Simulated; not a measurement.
# From PBEsol to G0W0: Ta3SBr7 (layers cut from the bulk crystal)

Wanted: the gap of Ta3SBr7 (layers cut from the bulk crystal) with a many-body correction, and the time that it takes.

Program: an electronic-structure code. Level of theory: PBEsol, then G0W0 on it, plane waves, PAW. Results are calculated unless marked as measured.

**1. The starting structure**

The cell holds 11 atoms: 1 S, 7 Br and 3 Ta. Its edges and angles: a = 7.126 Å, b = 7.126 Å, c = 34.100 Å, α = 90.0°, β = 90.0°, γ = 120.0°. It derives from Ta3SBr7. Vacuum lies along c.

The start is a generated structure, not a measured one. Spin-orbit coupling is left out unless a step names it. The default PAW set here is soft_2. Its files were made with PBE. The Coulomb interaction is cut off across the vacuum.

**2. Relaxing the structure**

The structure is relaxed first.

This step: DFT, PBEsol-D3(BJ), plane waves, PAW.

input.yaml reads:

```yaml
crystal:
  lattice:
    - [7.1261236481, 0.0, 0.0]
    - [-3.564268431, 6.1707073176, 0.0]
    - [0.0, 0.0, 34.1]
  atoms:
    - { symbol: S, position: [0.35603019, 0.64396981, 0.4493857578] }
    - { symbol: Br, position: [0.35904228, 0.1461153, 0.4586993138] }
    - { symbol: Br, position: [0.8538847, 0.64095772, 0.4586993138] }
    - { symbol: Br, position: [0.85397351, 0.14602649, 0.4588091655] }
    - { symbol: Ta, position: [0.22231335, 0.77768665, 0.5003578764] }
    - { symbol: Ta, position: [0.62237276, 0.77762779, 0.5004952842] }
    - { symbol: Ta, position: [0.22237221, 0.37762724, 0.5004952842] }
    - { symbol: Br, position: [0.02245517, 0.97754483, 0.5412205292] }
    - { symbol: Br, position: [0.01911203, 0.4764474, 0.55035525] }
    - { symbol: Br, position: [0.5235526, 0.98088797, 0.55035525] }
    - { symbol: Br, position: [0.52350814, 0.47649186, 0.5506142422] }
  periodic: [true, true, false]
kpoints:
  mp_grid: { grid: [3, 3, 1] }
hamiltonian:
  xc: pbesol
  dispersion: d3bj
scf:
  occupations: { method: fermi_dirac, width: 0.02 }
relax:
  f_tol: 0.01
  max_steps: 100
  cell: {}
```

Command:

```bash
> dft run input.yaml --threads 8 --pin off --max-ram 17510MiB --backend cpu --events-out ev --progress --plain --runs-dir out
```

Numbers of over 12 decimals in the logs are rounded to 6 here.

Log:

```text
Engine: dft, aarch64-unknown-linux-gnu
Pseudopotentials: kind: paw
Pseudopotential: S, paw, valence charge 6, recommended cutoff 420 eV (normal), S.paw
Pseudopotential: Br, paw, valence charge 7, recommended cutoff 420 eV (normal), Br.paw
Pseudopotential: Ta, paw, valence charge 13, recommended cutoff 420 eV (normal), Ta.paw
Functional definition: PBEsol
  exchange = pbesol_x
  correlation = pbesol_c
Crystal: 11 atoms, lattice volume = 1499.487 Å³
Basis set: ecut = 420 eV, 29219 PW (Γ), exchange–correlation on 96×96×480 points (8 copies of the dense FFT grid, shifted against one another)
Bands: 58, of which v1, the nominal top of the filled ones, is band 47 counted from 1 (46 counted from 0)
Symmetry: 2 space group operations
Space group: Cm (ITA 8), of the structure as read, at distance tolerance 1.1e-4 Å
k-points: 4 of 9 (time reversal used)
Non-local potential: S, projectors of the file, l = 0: 2, l = 1: 2, l = 2: 2
Non-local potential: Br, projectors of the file, l = 0: 2, l = 1: 2, l = 2: 2
Non-local potential: Ta, projectors of the file, l = 0: 3, l = 1: 2, l = 2: 2, l = 3: 1
PAW form: soft (Blöchl's): semilocal exchange-correlation on the pseudo side does not see the compensation charge
PAW frozen core: S, regenerated for the run's functional, and the local potential with it (the file was generated under x = pbe(κ = 0.804, μ = 0.219515), c = pbe(β = 0.066725))
PAW frozen core: Br, regenerated for the run's functional, and the local potential with it (the file was generated under x = pbe(κ = 0.804, μ = 0.219515), c = pbe(β = 0.066725))
PAW frozen core: Ta, regenerated for the run's functional, and the local potential with it (the file was generated under x = pbe(κ = 0.804, μ = 0.219515), c = pbe(β = 0.066725))
PAW one-centre angular grid: S, 110 points (default); XC on 64 Gauss nodes
PAW one-centre angular grid: Br, 110 points (default); XC on 64 Gauss nodes
PAW one-centre angular grid: Ta, 590 points (default); XC on 64 Gauss nodes
Initial density: superposition of atomic densities (neutral atoms: chi_scale 0, normalization atom), corrected by the library's trained network
Initial wavefunctions: pseudopotential atomic-orbital guess
Functional: x = pbesol(κ = 0.804, μ = 0.123457), c = pbesol(β = 0.046)
SCF iter   1: F=—  HF=-49472.221715 eV  |F-HF|=—  |Δ(HF+E_count)|=         —  Δρ=2.61e-3  dr2=1.52e-1  ethr=1.77e-3  ⟨swp⟩=11.8  Hψ=1333  notcnv=0  defer=5
preconditioner: auto → Resta (q_TF=auto, 1.720 Å⁻¹)  ε∞=1.8  [insulator: Δε(μ)=0.992 eV  Ē_g=8.863 eV  σ=0.020 eV  W_gap=1.00  n_scr=108 (ndim 8)  ℏωp=8.0 eV  f_vac=0.789  D(μ)=0.00/eV (n_scr^D=0)  ε∞_Penn≈1.8  vacuum switching on, ρ_ref=5.7e-3 e/Å³]
SCF iter   2: F=—  HF=-49472.206890 eV  |F-HF|=—  |Δ(HF+E_count)|=   1.48e-2  Δρ=1.38e-3  dr2=5.23e-2  ethr=1.62e-4  ⟨swp⟩=5.0  Hψ=541  notcnv=0  defer=18
SCF iter   3: F=—  HF=-49472.202754 eV  |F-HF|=—  |Δ(HF+E_count)|=   4.14e-3  Δρ=7.01e-4  dr2=1.25e-2  ethr=5.56e-5  ⟨swp⟩=4.5  Hψ=445  notcnv=0  defer=18
SCF iter   4: F=—  HF=-49472.203283 eV  |F-HF|=—  |Δ(HF+E_count)|=   5.29e-4  Δρ=4.00e-4  dr2=4.66e-3  ethr=1.33e-5  ⟨swp⟩=2.8  Hψ=393  notcnv=0  defer=18
SCF iter   5: F=—  HF=-49472.203088 eV  |F-HF|=—  |Δ(HF+E_count)|=   1.96e-4  Δρ=1.32e-4  dr2=1.77e-4  ethr=4.96e-6  ⟨swp⟩=2.8  Hψ=392  notcnv=0  defer=18
SCF iter   6: F=—  HF=-49472.203261 eV  |F-HF|=—  |Δ(HF+E_count)|=   1.73e-4  Δρ=5.49e-5  dr2=8.38e-5  ethr=1.88e-7  ⟨swp⟩=3.2  Hψ=509  notcnv=0  defer=18
SCF iter   7: F=—  HF=-49472.203367 eV  |F-HF|=—  |Δ(HF+E_count)|=   1.06e-4  Δρ=3.58e-5  dr2=6.32e-5  ethr=8.91e-8  ⟨swp⟩=2.8  Hψ=373  notcnv=0  defer=18
SCF iter   8: F=—  HF=-49472.203363 eV  |F-HF|=—  |Δ(HF+E_count)|=   4.07e-6  Δρ=1.19e-5  dr2=5.27e-6  ethr=6.73e-8  ⟨swp⟩=2.0  Hψ=286  notcnv=0  defer=18
SCF iter   9: F=—  HF=-49472.203364 eV  |F-HF|=—  |Δ(HF+E_count)|=   1.02e-6  Δρ=3.13e-6  dr2=1.79e-7  ethr=5.60e-9  ⟨swp⟩=2.8  Hψ=367  notcnv=0  defer=18
SCF iter  10: F=-49472.203364 eV  HF=-49472.203364 eV  |F-HF|=4.75e-8  |Δ(HF+E_count)|=   3.18e-7  Δρ=1.01e-6  dr2=2.49e-8  ethr=1.06e-10  ⟨swp⟩=7.0  Hψ=1138  notcnv=0
SCF 1 converged in 10 iterations: F = -49472.203364 eV  dr2 = 2.49e-8
  greatest PAW one-centre occupation: 1.000 electrons in one spin orbital (limit 2), on the Ta atom at site 6 (counted from 0), in its partial waves of l = 0
relax step   1: F+E_penalty+E_count = -49472.20336418 eV  Δ(F+E_penalty+E_count) = +0.000e0 eV  max|allowed force component| = 3.459e-1 eV/Å  Δτ_max = 0.0000 Å  P = -2.216 N/m  Ω = 1499.487 Å³  fix = [c, alpha, beta]  reactions: c -0.000 N/m; alpha +0.000, beta -0.000 N/m/rad  (10 SCF iters, dr2 threshold 1.00e-7 eV, accepted)
[...]
relax step   2: F+E_penalty+E_count = -49472.24687276 eV  Δ(F+E_penalty+E_count) = -4.351e-2 eV  max|allowed force component| = 3.888e-1 eV/Å  Δτ_max = 0.1141 Å  P = +0.614 N/m  Ω = 1426.438 Å³  energy of the carried Pulay correction = +2.127e-3 eV  fix = [c, alpha, beta]  reactions: c +0.000 N/m; alpha -0.000, beta +0.000 N/m/rad  (9 SCF iters, dr2 threshold 1.10e-6 eV, accepted)
[...]
relax step   3: F+E_penalty+E_count = -49472.36018077 eV  Δ(F+E_penalty+E_count) = -1.133e-1 eV  max|allowed force component| = 5.702e-2 eV/Å  Δτ_max = 0.0944 Å  P = -0.240 N/m  Ω = 1444.419 Å³  energy of the carried Pulay correction = +1.594e-3 eV  fix = [c, alpha, beta]  reactions: c -0.000 N/m; alpha +0.000, beta -0.000 N/m/rad  (8 SCF iters, dr2 threshold 1.10e-6 eV, accepted)
[...]
relax step   4: F+E_penalty+E_count = -49472.36339583 eV  Δ(F+E_penalty+E_count) = -3.215e-3 eV  max|allowed force component| = 2.078e-1 eV/Å  Δτ_max = 0.0149 Å  P = -0.098 N/m  Ω = 1433.383 Å³  energy of the carried Pulay correction = +1.920e-3 eV  fix = [c, alpha, beta]  reactions: c -0.000 N/m; alpha +0.000, beta -0.000 N/m/rad  (7 SCF iters, dr2 threshold 2.03e-7 eV, accepted)
[...]
relax step   5: F+E_penalty+E_count = -49472.36533920 eV  Δ(F+E_penalty+E_count) = -1.943e-3 eV  max|allowed force component| = 3.041e-2 eV/Å  Δτ_max = 0.0066 Å  P = +0.026 N/m  Ω = 1433.115 Å³  energy of the carried Pulay correction = +1.928e-3 eV  fix = [c, alpha, beta]  reactions: c +0.000 N/m; alpha -0.000, beta +0.000 N/m/rad  (7 SCF iters, dr2 threshold 1.10e-6 eV, accepted)
[...]
relax step   6: F+E_penalty+E_count = -49472.36537241 eV  Δ(F+E_penalty+E_count) = -3.321e-5 eV  max|allowed force component| = 7.402e-4 eV/Å  Δτ_max = 0.0010 Å  P = -0.001 N/m  Ω = 1433.740 Å³  energy of the carried Pulay correction = +1.910e-3 eV  fix = [c, alpha, beta]  reactions: c -0.000 N/m; alpha +0.000, beta -0.000 N/m/rad  (5 SCF iters, dr2 threshold 5.78e-8 eV, accepted)
[...]
relax step   7: F+E_penalty+E_count = -49472.36350313 eV  Δ(F+E_penalty+E_count) = +1.869e-3 eV  max|allowed force component| = 6.106e-4 eV/Å  Δτ_max = 0.0000 Å  P = -0.002 N/m  Ω = 1433.740 Å³  fix = [c, alpha, beta]  reactions: c -0.000 N/m; alpha +0.000, beta -0.000 N/m/rad  stress off target by 2.17e-3 N/m on what of the cell is left free  SCF on the basis re-selected at this cell (its energy is not comparable with the rows above)  (8 SCF iters)
basis re-selected at this cell: Δ(F+E_penalty+E_count) = +1.869e-3 eV, ΔP = -0.001 N/m vs the last step (what re-selecting the basis moved, of the pressure what is left beyond the Pulay correction that the steps carried, after the strain that the cell walked since its last selection, with what the two solves' SCF thresholds leave and, on support functions, any second-order correction that the steps lacked; it is no m [...]
SCF converged after 8 iterations
Free energy (F): -49472.363503 eV
Harris-Foulkes:  -49472.363503 eV  (|F-HF|=4.37e-11)
Internal energy: -49472.363503 eV  (E = F + TS)
E sigma→0 (E₀):  -49472.363503 eV
Fermi energy:    -4.628944 eV
--- Per-component energies (eV) ---
  E_band       = -1937.170839
  E_kinetic    = 2146.513404
  E_local      = -138025.174809  (includes V_loc(G=0)·N_el)
  E_nonlocal   = 576.159973
  E_hartree    = 67613.356791
  E_xc         = -2579.162086
  E_vxc        = -1427.574873  (∫ρ·V_xc dr)
  E_paw        = -40823.181049  (= ΣΔE_a)
  E_vpaw       = -433.808619  (= ΣTr[D̂ρ^β])
  E_aug_tail   = 0.000432  (compensation charges beyond the density's cutoff)
  E_ewald      = 61619.999672
  E_disp       = -2.224613  (pairwise vdW)
  E_core_change = 1.348781  (= ΣΔE_core)
  E_smearing   = -0.000000  (= −TS)
  E_closure    = 0.000000  (closes the sum)
  Σ components = -49472.363503   (vs F -49472.363503, Δ=0.00e0)
--- Forces (eV/Å), atoms counted from 1 ---
  atom   1  S      0.00003994    -0.00002305    -0.00043948
  atom   2  Br    -0.00043877    -0.00015763     0.00011397
  atom   3  Br    -0.00008297     0.00045878     0.00011397
  atom   4  Br     0.00028047    -0.00016189     0.00022386
  atom   5  Ta    -0.00007274     0.00004198     0.00047301
  atom   6  Ta     0.00019844     0.00003980     0.00053406
  atom   7  Ta     0.00006480    -0.00019174     0.00053406
  atom   8  Br    -0.00008403     0.00004850     0.00006299
  atom   9  Br     0.00041413     0.00017652    -0.00050292
  atom  10  Br     0.00005428    -0.00044690    -0.00050292
  atom  11  Br    -0.00037366     0.00021568    -0.00061055
  max |Σ_I F_I| component: 9.43e-8 eV/Å
--- 2D stress c σ (N/m, compression-positive) ---
       -0.002144      -0.000016       0.000000
       -0.000016      -0.002162      -0.000000
        0.000000      -0.000000      -0.000000
  P = ½ c Tr σ = -0.0022 N/m
--- Relaxed structure (6 steps of the walk, 6 accepted, 1 SCFs on fresh bases) ---
  F+E_penalty+E_count = -49472.36350313 eV   max|allowed force component| = 6.106e-4 eV/Å   (the final SCF, on the basis selected at the relaxed cell)
  cell:  # Å, volume = 1433.7404 Å³
    - [6.967756, 0.000675808, 0]
    - [-3.484473, 6.033911, 0]
    - [0, 0, 34.1]
  atoms:
    - { symbol: S, position: [0.355631, 0.644369, 0.449336] }
    - { symbol: Br, position: [0.362191, 0.147646, 0.459048] }
    - { symbol: Br, position: [0.852354, 0.637809, 0.459048] }
    - { symbol: Br, position: [0.852361, 0.147639, 0.459045] }
    - { symbol: Ta, position: [0.219858, 0.780142, 0.500308] }
    - { symbol: Ta, position: [0.627176, 0.780141, 0.500308] }
    - { symbol: Ta, position: [0.219859, 0.372824, 0.500308] }
    - { symbol: Br, position: [0.022299, 0.977701, 0.540896] }
    - { symbol: Br, position: [0.015608, 0.474358, 0.550397] }
    - { symbol: Br, position: [0.525642, 0.984392, 0.550397] }
    - { symbol: Br, position: [0.525639, 0.474361, 0.550398] }
```

Elapsed: 28 s, on 8 threads of Arm Neoverse V2, shared host; peak memory 2 GiB.

Step by step:

```csv
step,energy less that of the first step (eV),largest force component (eV/Å),volume (Å³)
1,0.0000,0.3459,1499.49
2,-0.0435,0.3888,1426.44
3,-0.1568,0.0570,1444.42
4,-0.1600,0.2078,1433.38
5,-0.1620,0.0304,1433.12
6,-0.1620,0.0007,1433.74
7*,-0.1601,0.0006,1433.74
```

Relaxation steps marked * repeat the geometry before them on a plane-wave basis chosen anew for their cell, so energy and pressure can jump there.

Forces are held to the 2 operations that the run works with; a distortion that breaks them can't arise in this run.

```csv
cell as run,before,after,change
a (Å),7.126,6.968,-2.2 %
b (Å),7.126,6.968,-2.2 %
γ (°),120.01,120.00,-0.0 %
```

The atoms that moved most (Å, along periodic axes as changes of fractional coordinates times the final cell, across vacuum about the mean position):

```csv
atom,dx,dy,dz,length
Ta6,0.025,0.015,-0.006,0.030
Ta7,-0.001,-0.029,-0.006,0.030
Ta5,-0.026,0.015,-0.002,0.030
Br11,0.022,-0.013,-0.007,0.027
Br2,0.017,0.009,0.012,0.022
Br3,0.000,-0.019,0.012,0.022
Br10,0.002,0.021,0.001,0.021
Br9,-0.017,-0.013,0.001,0.021
```

(Part 1 of 3 ends here.)

[Paths, hosts, dates, memory and timing lines, banners, echoed tables and standing remarks are left out of the program output.]

[Logs are printed without paths, hosts, clocks, repeated set-up lines and the standing remarks that a program may print on its own settings, such as how far it seeks lower states.]

[Runs of the session that timed out or met a known fault of the program may be left out.]

[Cells called generated may have been cut or substituted from an entry of the Crystallography Open Database or the Materials Project.]

[Hosts, paths, dates, database ids (printed as entryN), source tags and the programs' standing remarks are cut or masked in the printed files.]
